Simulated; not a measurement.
# TiO2 (model structure) sheet: optical absorption, part 2 of 2

Wanted: the polarisability per area and the absorbance of a TiO2 (model structure) sheet. The cell was made here by substitution or stacking, whether or not such a phase is known.

DFT, PBE, plane-wave PAW, default files, scalar-relativistic, independent-particle optical response without local fields.

So far: Starting point; Relaxation.

## 3. Ground state and bands

The self-consistent density comes first; it also tells whether there is a gap, which decides the occupations and the need for a Drude term.

This step: DFT, PBE, plane-wave PAW, default files, scalar-relativistic, ground state.

The cell differs from the one that the last finished run ended in (c 28.343 → 16.930 Å).

Input file input.yaml:

```yaml
crystal:
  lattice:
    - [2.9891907318, 3.1e-09, 0.0]
    - [-1.4945953686, 2.588715109, 0.0]
    - [0.0, 0.0, 16.93]
  atoms:
    - { symbol: Ti, position: [0.0, 0.0, 0.500000151] }
    - { symbol: O, position: [0.6666666667, 0.3333333333, 0.5570020487] }
    - { symbol: O, position: [0.3333333333, 0.6666666667, 0.4429979513] }
kpoints:
  mp_grid: { grid: [10, 10, 1] }
  band_path:
    path:
      - [0.0, 0.0, 0.0]
      - [0.5, 0.0, 0.0]
      - [0.33333333, 0.33333333, 0.0]
      - [0.0, 0.0, 0.0]
    npoints: 20
scf:
  occupations: { method: fermi_dirac, width: 0.05 }
  n_extra_bands: 7
hamiltonian:
  xc: pbe
  pseudopotentials: { kind: paw }
output:
  forces: true
  stress: true
  populations: true
  write_bands: true
  write_density: true
  write_potential: true
  elf: true
  volumetric_format: npy
```

Command:

```bash
> dft run input.yaml --threads 4 --pin off --max-ram 8192MiB --backend cpu --events-out ev --progress --plain --runs-dir out
```

Numbers of over 12 decimals in the logs are rounded to 6 here.

What it wrote:

```text
Warning: the atoms were moved onto the symmetric positions of the space group found under crystal.symmetry.tolerance 1.0e-5 (fractional; no operation is sought that the atoms, as they stand in a round, miss by more than twice it, and no atom is moved by as much as it), and the run uses the moved positions. Before a round's move an operation carried an atom to 3.41e-6 Å from where it should land, the largest such dist [...]
[...]
Crystal: 3 atoms, lattice volume = 131.007 Å³
Basis set: ecut = 420 eV, 2481 PW (Γ), exchange–correlation on 40×40×240 points (8 copies of the dense FFT grid, shifted against one another)
Bands: 19, of which v1, the nominal top of the filled ones, is band 12 counted from 1 (11 counted from 0)
Symmetry: 12 space group operations
[...]
k-points: 14 of 100
[...]
SCF iter   1: F=—  HF=-3638.318288 eV  |F-HF|=—  |Δ(HF+E_count)|=         —  Δρ=2.82e-3  dr2=4.09e-3  ethr=1.77e-3  ⟨swp⟩=7.6  Hψ=1577  notcnv=0
[...]
SCF iter   7: F=-3638.318378 eV  HF=-3638.318378 eV  |F-HF|=5.97e-8  |Δ(HF+E_count)|=   7.76e-7  Δρ=4.18e-6  dr2=7.46e-9  ethr=4.17e-10  ⟨swp⟩=18.8  Hψ=2313  notcnv=0
SCF 1 converged in 7 iterations: F = -3638.318378 eV  dr2 = 7.46e-9
[...]
NSCF: frozen V_eff on 61 k-points
WARN: The output density's exchange-correlation potential varies sharply where the density is thin. Do not read a vacuum level from v_tot or v_xc, or from such a field of the output density. On a cell that repeats whose density bears no net charge and no dipole along the vacuum's axis use v_es (v_loc + v_h of the components); under efield.dipole_correction with no amplitude use v_es + v_field, which holds any externa [...]
SCF converged after 7 iterations
Free energy (F): -3638.318378 eV
[...]
Internal energy: -3638.318378 eV  (E = F + TS)
E sigma→0 (E₀):  -3638.318378 eV
Fermi energy:    -2.903952 eV
[...]
--- Forces (eV/Å), atoms counted from 1 ---
  atom   1  Ti    -0.00000000     0.00000000     0.00000000
  atom   2  O     -0.00000000    -0.00000000    -0.00240215
  atom   3  O      0.00000000     0.00000000     0.00240215
  max |Σ_I F_I| component: 1.85e-17 eV/Å
--- Stress (GPa, compression-positive) ---
        0.005368      -0.000000       0.000000
       -0.000000       0.005368       0.000000
        0.000000       0.000000      -0.007115
  P = ⅓ Tr σ = 0.0012 GPa (0.012 kbar)
--- Band table (eV; the first three rows and the last of 14) ---
  k-point 0: bands = [... 8 lower, -7.9148, -4.9425, -4.4783, -4.4783, -1.5876, -1.5876, 0.1183, 2.5946, ... 3 higher]
  k-point 1: bands = [... 8 lower, -7.7941, -4.9962, -4.7129, -4.6927, -1.4537, -1.3569, 0.0787, 2.2570, ... 3 higher]
  k-point 2: bands = [... 8 lower, -7.4398, -5.9538, -5.1105, -4.3958, -1.2620, -0.9186, -0.0582, 1.7530, ... 3 higher]
  k-point 13: bands = [... 8 lower, -6.9458, -5.8510, -5.7724, -5.2222, -1.3334, -0.3765, -0.3002, 1.9717, ... 3 higher]
--- Löwdin populations: 3 sites ---
  site symbol       q [e]
     0     Ti     10.6509
     1      O      6.6271
     2      O      6.6271
  spilling = 0.003952 (of n_electrons = 24.000000)
```

The job ended after 1.4 s (4 threads of Intel Xeon 6975P-C (Granite Rapids), shared host; peak memory 0.44 GiB).

This step gave:

* free energy: -3638.3184 eV
* Fermi energy: -2.904 eV
* gap by band count: 2.720 eV
* electrons: 24
* symmetry operations: 12
* gap on the k-mesh: 2.720 eV
* gap on the path: 2.706 eV
* least direct gap on the path: 2.891 eV

There is a gap, 2.71 eV on the path, so no carriers' term is needed.

Electronic bands along the path, in eV, zero at the Fermi level; v1 is the highest filled band, c1 the lowest empty one:

| point | v4 | v3 | v2 | v1 | c1 | c2 | c3 | c4 |
| --- | --- | --- | --- | --- | --- | --- | --- | --- |
| Γ | -5.01 | -2.04 | -1.57 | -1.57 | 1.32 | 1.32 | 3.02 | 5.50 |
| halfway | -4.38 | -3.42 | -2.39 | -1.44 | 1.71 | 2.17 | 2.74 | 4.53 |
| M | -3.94 | -3.08 | -2.60 | -2.04 | 1.56 | 2.35 | 2.42 | 4.93 |
| halfway | -3.39 | -3.33 | -2.88 | -2.14 | 1.63 | 2.43 | 2.50 | 4.93 |
| K | -4.16 | -2.83 | -2.83 | -2.46 | 1.53 | 2.59 | 2.59 | 4.89 |
| halfway | -4.23 | -3.30 | -2.89 | -1.41 | 2.01 | 2.14 | 2.62 | 4.67 |
| Γ | -5.01 | -2.04 | -1.57 | -1.57 | 1.32 | 1.32 | 3.02 | 5.50 |

Electrostatic potential energy in the ca plane at fractional y = 0.000, with atoms of Ti within 0.2 Å of it. With pseudopotentials it is smooth inside the atoms' cores, unlike the true potential.

Ten even steps from '0' (-34 eV) to '9' (4 eV), each cell a mean:
```
99999999999999999986100037999999999999999999
99999999999999999997410268999999999999999999
99999999999999999998765688999999999999999999
99999999999999999998877889999999999999999999
99999999999999999998877788999999999999999999
99999999999999999998633478999999999999999999
99999999999999999987200058999999999999999999
99999999999999999986000037999999999999999999
```
Atoms in or near the plane, at fractional coordinates: Ti at (0.50, 0.00).

ELF in the ca plane at fractional y = 0.000, with atoms of Ti within 0.2 Å of it. It is the smooth field of the valence electrons, not physical close to the nuclei.

Ten even steps from '0' (0.00) to '9' (0.71), each cell a mean:
```
00000000000000000001675830000000000000000000
00000000000000000122266423210000000000000000
00000000000000001477421367520000000000000000
00000000000000002589832599741000000000000000
00000000000000002589721489731000000000000000
00000000000000000254233235410000000000000000
00000000000000000011487721100000000000000000
00000000000000000001741740000000000000000000
```
Atoms in or near the plane, at fractional coordinates: Ti at (0.50, 0.00).

## 4. Spectrum

With the density converged, the vertical transitions are summed over the zone.

This step: DFT, PBE, plane-wave PAW, default files, scalar-relativistic, independent-particle optical response without local fields.

input.yaml, the sections that differ from step 3:

```yaml
kpoints:
  mp_grid: { grid: [10, 10, 1] }
scf:
  occupations: { method: fixed }
output:
  optics:
    e_range: [0, 12]
    de: 0.05
    sigma: 0.15
    nscf_kmesh: { grid: [18, 18, 1] }
    bands: { spectra_wanted_up_to: 12 }
# crystal, hamiltonian: as in step 3
```

What it wrote:

```text
[...]
Crystal: 3 atoms, lattice volume = 131.007 Å³
Basis set: ecut = 420 eV, 2481 PW (Γ)
Bands: 16, of which v1, the nominal top of the filled ones, is band 12 counted from 1 (11 counted from 0)
Symmetry: 12 space group operations
[...]
k-points: 14 of 100
[...]
SCF iter   1: F=—  HF=-3638.318811 eV  |F-HF|=—  |Δ(HF+E_count)|=         —  Δρ=2.82e-3  dr2=4.14e-3  ethr=1.77e-3  ⟨swp⟩=4.5  Hψ=1122  notcnv=0  defer=17
[...]
SCF iter  10: F=-3638.318367 eV  HF=-3638.318367 eV  |F-HF|=2.27e-12  |Δ(HF+E_count)|=  6.82e-12  Δρ=2.39e-8  dr2=7.20e-13  ethr=1.00e-12  ⟨swp⟩=6.1  Hψ=778  notcnv=0
SCF 1 converged in 10 iterations: F = -3638.318367 eV  dr2 = 7.20e-13
[...]
output.optics: what the bands over the 27 summed would add to eps1, eps2 and the energy-loss function is held between a lower and an upper bound (14 Lanczos steps). eps1, eps2 and their loss function (loss_summed_bands) are given on every row as the summed bands alone make them. Along an axis, on a row where the two bounds hold the loss function to about 1 % of the greater of itself and 0.5 % of |1/eps|, its cell (loss_completed) is given, with the completed eps1 and eps2 that it is formed of (a cell that is left empty reads nan in the table and null in the record). The two bounds hold it so along every axis on all 241 rows up to 12.000 eV. [rest of the remark cut]
SCF converged after 10 iterations
Free energy (F): -3638.318367 eV
[...]
Internal energy: -3638.318367 eV  (E = F + TS)
E sigma→0 (E₀):  -3638.318367 eV
Fermi energy:    -4.308021 eV
[...]
--- Band table (eV; the first three rows and the last of 14) ---
  k-point 0: bands = [... 8 lower, -7.9148, -4.9425, -4.4783, -4.4783, -1.5876, -1.5876, 0.1182, 2.5945]
  k-point 1: bands = [... 8 lower, -7.7941, -4.9962, -4.7130, -4.6927, -1.4538, -1.3569, 0.0786, 2.2570]
  k-point 2: bands = [... 8 lower, -7.4399, -5.9538, -5.1106, -4.3959, -1.2620, -0.9187, -0.0583, 1.7530]
  k-point 13: bands = [... 8 lower, -6.9458, -5.8510, -5.7724, -5.2222, -1.3334, -0.3765, -0.3003, 1.9716]
```

It took 7 s on 4 threads; peak memory 0.69 GiB.

Numbers from this step:

| Property | Result |
| --- | --- |
| static polarisability along x | 2.304 Å |
| onset (0.5 % absorbance, or the direct gap if higher) | 2.891 eV |
| strongest absorbance peak | 7.126 eV |
| peak absorbance | 17.62 % |
| least direct gap on the mesh | 2.891 eV |
| bands summed | 27 |
| spectra valid up to | 16.39 eV |
| program's estimate of the k-sum error in Im epsilon | 0.06 % |
| electrons in the f-sum | 10.17 |

The absorbance of the free sheet, E ∥ x or y has structure finer than the step of the table below, so its rows give means over 0.5 eV, whole bins alone (the curve runs from 0 to 12 eV). Peaks (eV: height): 4.40: 12.0, 5.50: 8.45, 7.15: 17.6, 7.95: 14.1, 9.75: 6.92.

Absorbance of the free sheet, E ∥ x or y against photon energy; means over each step:

photon energy (eV), absorbance of the free sheet, E ∥ x or y (%) and a bar:
```
      2.0        0.0 
      2.5        0.0 
      3.0        2.7 #####
      3.5        5.9 ###########
      4.0        5.9 ###########
      4.5        9.9 ##################
      5.0        7.0 #############
      5.5        6.9 #############
      6.0       10.9 ####################
      6.5       13.1 ########################
      7.0       16.2 ##############################
      7.5       11.1 ####################
      8.0       10.9 ####################
      8.5        4.7 #########
      9.0        4.4 ########
      9.5        4.4 ########
     10.0        3.5 ######
     10.5        1.4 ###
     11.0        1.1 ##
     11.5        1.1 ##
```

The Im polarisability per area, E ∥ x or y has structure finer than the step of the table below, so its rows give means over 0.5 eV, whole bins alone (the curve runs from 0 to 12 eV). Peaks (eV: height): 3.65: 3.06, 4.40: 4.89, 5.50: 2.64, 6.10: 4.48, 7.10: 4.77, 7.95: 3.27, 9.75: 1.20.

Table of Im polarisability per area, E ∥ x or y by photon energy; means over each step:

| photon energy (eV) | Im polarisability per area, E ∥ x or y (Å) |
| --- | --- |
| 2.0 | 0 |
| 2.5 | 0.0171 |
| 3.0 | 1.42 |
| 3.5 | 2.83 |
| 4.0 | 2.47 |
| 4.5 | 3.89 |
| 5.0 | 2.37 |
| 5.5 | 2.14 |
| 6.0 | 3.26 |
| 6.5 | 3.67 |
| 7.0 | 4.39 |
| 7.5 | 2.66 |
| 8.0 | 2.44 |
| 8.5 | 0.906 |
| 9.0 | 0.801 |
| 9.5 | 0.770 |
| 10.0 | 0.577 |
| 10.5 | 0.208 |
| 11.0 | 0.165 |
| 11.5 | 0.146 |

The Re polarisability per area, E ∥ x or y by photon energy:

| photon energy (eV) | Re polarisability per area, E ∥ x or y (Å) |
| --- | --- |
| 0.0 | 2.30 |
| 0.5 | 2.33 |
| 1.0 | 2.40 |
| 1.5 | 2.55 |
| 2.0 | 2.81 |
| 2.5 | 3.37 |
| 3.0 | 4.60 |
| 3.5 | 3.28 |
| 4.0 | 2.91 |
| 4.5 | 0.671 |
| 5.0 | 1.08 |
| 5.5 | 1.32 |
| 6.0 | 2.89 |
| 6.5 | 0.665 |
| 7.0 | -0.0235 |
| 7.5 | -2.10 |
| 8.0 | -2.20 |
| 8.5 | -1.45 |
| 9.0 | -1.38 |
| 9.5 | -0.724 |
| 10.0 | -1.30 |
| 10.5 | -0.791 |
| 11.0 | -0.578 |
| 11.5 | -0.407 |
| 12.0 | -0.274 |

## 5. Static response with local fields

A static field by perturbation theory: the induced potential is included, and the Born charges come with it.

This step: DFT, PBE, plane-wave PAW, default files, scalar-relativistic, static field response by perturbation theory with local fields.

input.yaml, the sections that differ from step 4:

```yaml
crystal:
  lattice:
    - [2.9891907318, 3.1e-09, 0.0]
    - [-1.4945953686, 2.588715109, 0.0]
    - [0.0, 0.0, 16.93]
  atoms:
    - { symbol: Ti, position: [0.0, 0.0, 0.500000151] }
    - { symbol: O, position: [0.6666666667, 0.3333333333, 0.5570020487] }
    - { symbol: O, position: [0.3333333333, 0.6666666667, 0.4429979513] }
  periodic: [true, true, false]
dielectric: {}
# kpoints, scf, hamiltonian: as in step 4
# output: removed
```

What it wrote:

```text
[...]
Warning: crystal.symmetry: narrowed to the stabiliser of the run's FFT grids — unitary ops 12 → 6. A dielectric: run reduces its k-points by its symmetry operations and, unless it solves one direction alone, fills in the field directions that it does not solve by them, which is exact only for operations that map its FFT grids onto themselves: under any other, a row that it fills in would bear another direction's share of the grids' error, or an atom's Born charges a like atom's. Excluded: 6 operations. The run can therefore solve more perturbations, solve them on more k-points, or both, and cost more. [rest of the remark cut]
[...]
Crystal: 3 atoms, lattice volume = 214.039 Å³
Basis set: ecut = 420 eV, 4053 PW (Γ), exchange–correlation on 40×40×384 points (8 copies of the dense FFT grid, shifted against one another)
Bands: 16, of which v1, the nominal top of the filled ones, is band 12 counted from 1 (11 counted from 0)
Symmetry: 12 space group operations
k-points: 31 of 100 (irreducible under 2 space group operations, time reversal used)
[...]
SCF iter   1: F=—  HF=-3638.318396 eV  |F-HF|=—  |Δ(HF+E_count)|=         —  Δρ=2.20e-3  dr2=3.89e-3  ethr=1.77e-3  ⟨swp⟩=6.3  Hψ=3015  notcnv=0  defer=44
[...]
SCF iter   9: F=-3638.318340 eV  HF=-3638.318340 eV  |F-HF|=3.73e-11  |Δ(HF+E_count)|=  6.60e-10  Δρ=1.09e-7  dr2=1.07e-11  ethr=1.00e-12  ⟨swp⟩=10.1  Hψ=2852  notcnv=0
SCF 1 converged in 9 iterations: F = -3638.318340 eV  dr2 = 1.07e-11
[...]
DFPT response loops at Γ: preconditioner auto → none (the input reference at scf.mixing.eps_inf says where Resta's filter doesn't serve); β = 0.50; Broyden in place of MSR1
── the response to a field inside a basis, on 10×10×1 k-points: an SCF that follows is theirs, and a resumed run solves both again ──
Bands: 13, of which v1, the nominal top of the filled ones, is band 12 counted from 1 (11 counted from 0)
k-points: 30 of 100 (irreducible under 2 space group operations, time reversal used)
[...]
Eigensolver: Dense (30 Hₖ)
SCF iter   1: F=—  HF=-3638.319156 eV  |F-HF|=—  |Δ(HF+E_count)|=         —  Δρ=1.81e-4  dr2=1.38e-5  ethr=1.00e-1
[...]
SCF iter   5: F=-3638.319159 eV  HF=-3638.319159 eV  |F-HF|=3.86e-9  |Δ(HF+E_count)|=   6.31e-8  Δρ=2.69e-6  dr2=3.94e-9  ethr=4.89e-10
SCF 1 converged in 5 iterations: F = -3638.319159 eV  dr2 = 3.94e-9
[...]
SCF converged after 9 iterations
Free energy (F): -3638.318340 eV
[...]
Internal energy: -3638.318340 eV  (E = F + TS)
E sigma→0 (E₀):  -3638.318340 eV
Fermi energy:    -8.301321 eV
[...]
--- Band table (eV; the first three rows and the last of 31) ---
  k-point 0: bands = [... 8 lower, -11.9082, -8.9359, -8.4717, -8.4717, -5.5809, -5.5809, -3.8750, -1.3988]
  k-point 1: bands = [... 8 lower, -11.7874, -8.9895, -8.7063, -8.6860, -5.4471, -5.3502, -3.9147, -1.7364]
  k-point 2: bands = [... 8 lower, -11.4332, -9.9471, -9.1039, -8.3892, -5.2553, -4.9120, -4.0516, -2.2404]
  k-point 30: bands = [... 8 lower, -10.6953, -10.0583, -9.9223, -8.8343, -5.1161, -4.4921, -4.3895, -2.0531]
--- Dielectric response (ions clamped): 3 representative field directions + reference, inside a basis on a mesh of 100 k-points (Σ response iterations 15) ---
  ε∞ (high-frequency dielectric tensor):
        2.028959    -0.000000     0.000000
       -0.000000     2.028959    -0.000000
        0.000000    -0.000000     1.108803
  α∞ (the layer's polarisability for a field applied outside it; Å, Gaussian; ε∞ is over the cell's 27.660 Å):
        2.264869    -0.000000     0.000000
       -0.000000     2.264869    -0.000000
        0.000000    -0.000000     0.239489
  Born effective charges Z* (e; rows j = field, columns β = displacement):
    site 0:
         7.03034   -0.00000    0.00000
        -0.00000    7.03034   -0.00000
         0.00000   -0.00000    0.69788
    site 1:
        -3.51517    0.00000   -0.00000
         0.00000   -3.51517    0.00000
        -0.00000    0.00000   -0.34894
    site 2:
        -3.51517    0.00000   -0.00000
        -0.00000   -3.51517    0.00000
        -0.00000    0.00000   -0.34894
  Z* charge neutrality: 3.316e-3 e pre-enforcement
  solved inside a basis spanned on kpoints, on 10×10×1 k-points, its susceptibility summed on 14×14×1: ε∞ is read to err by 4.9e-3, Z* by 2.8e-2 e (field_mesh: kpoints solves on kpoints); Z* is corrected for what the basis lacks
```

Elapsed: 16 s, on 4 threads; peak memory 0.89 GiB; 48 s of CPU time.

This step gave:

* static polarisability along x: 2.265 Å

Polarisability per area with local fields (Å):

```
2.26 0.00 0.00
0.00 2.26 0.00
0.00 0.00 0.24
```

Diagonal elements. Born, by row:

| atom | Z*xx (e) | Z*yy (e) | Z*zz (e) |
| --- | --- | --- | --- |
| Ti1 | 7.03 | 7.03 | 0.698 |
| O2 | -3.515 | -3.515 | -0.349 |
| O3 | -3.515 | -3.515 | -0.349 |

The principal values of the polarisability per area with local fields are 0.24, 2.26 and 2.26 Å.

## 6. Outcome

| Item | Value |
| --- | --- |
| gap on the path | 2.71 eV |
| least direct gap on the path | 2.89 eV |
| static polarisability along x | 2.30 Å |
| onset (0.5 % absorbance, or the direct gap if higher) | 2.89 eV |
| strongest absorbance peak | 7.13 eV |
| peak absorbance | 17.6 % |
| static polarisability along x (static response with local fields) | 2.26 Å |

At this level (PBE, independent particles) the TiO2 sheet has a static in-plane polarisability of 2.30 Å (2.26 Å with local fields) and absorbs 0.0 % of green light at normal incidence. The gap is indirect (2.71 eV), so absorption without phonons can begin only at the direct gap of 2.89 eV. Lines 0.15 eV wide carry a tail of absorption under the direct gap, past the threshold already at 2.78 eV. In the base run the highest peak of the absorbance is 17.6 % of normally incident light, at 7.13 eV (E ∥ x, up to 12 eV). With local fields and the functional's kernel the static response is 2.26 against 2.30 for independent particles (-2 %). In the base spectrum excitons and phonon-assisted transitions are missing, and so are local fields; PBE gaps are as a rule too small, which pulls the onset down and the polarisability up. In the base run ε includes the program's bounded estimate of what the bands above those summed add. In the base run the cell is 16.9 Å high, and the in-plane polarisability is (ε − 1) times that height over 4π; a run in another cell uses its own height.

[Logs are printed without paths, hosts, clocks, repeated set-up lines and the standing remarks that a program may print on its own settings, such as how far it seeks lower states.]

[Hosts, paths, dates, database ids (printed as entryN), source tags and the programs' standing remarks are cut or masked in the printed files.]
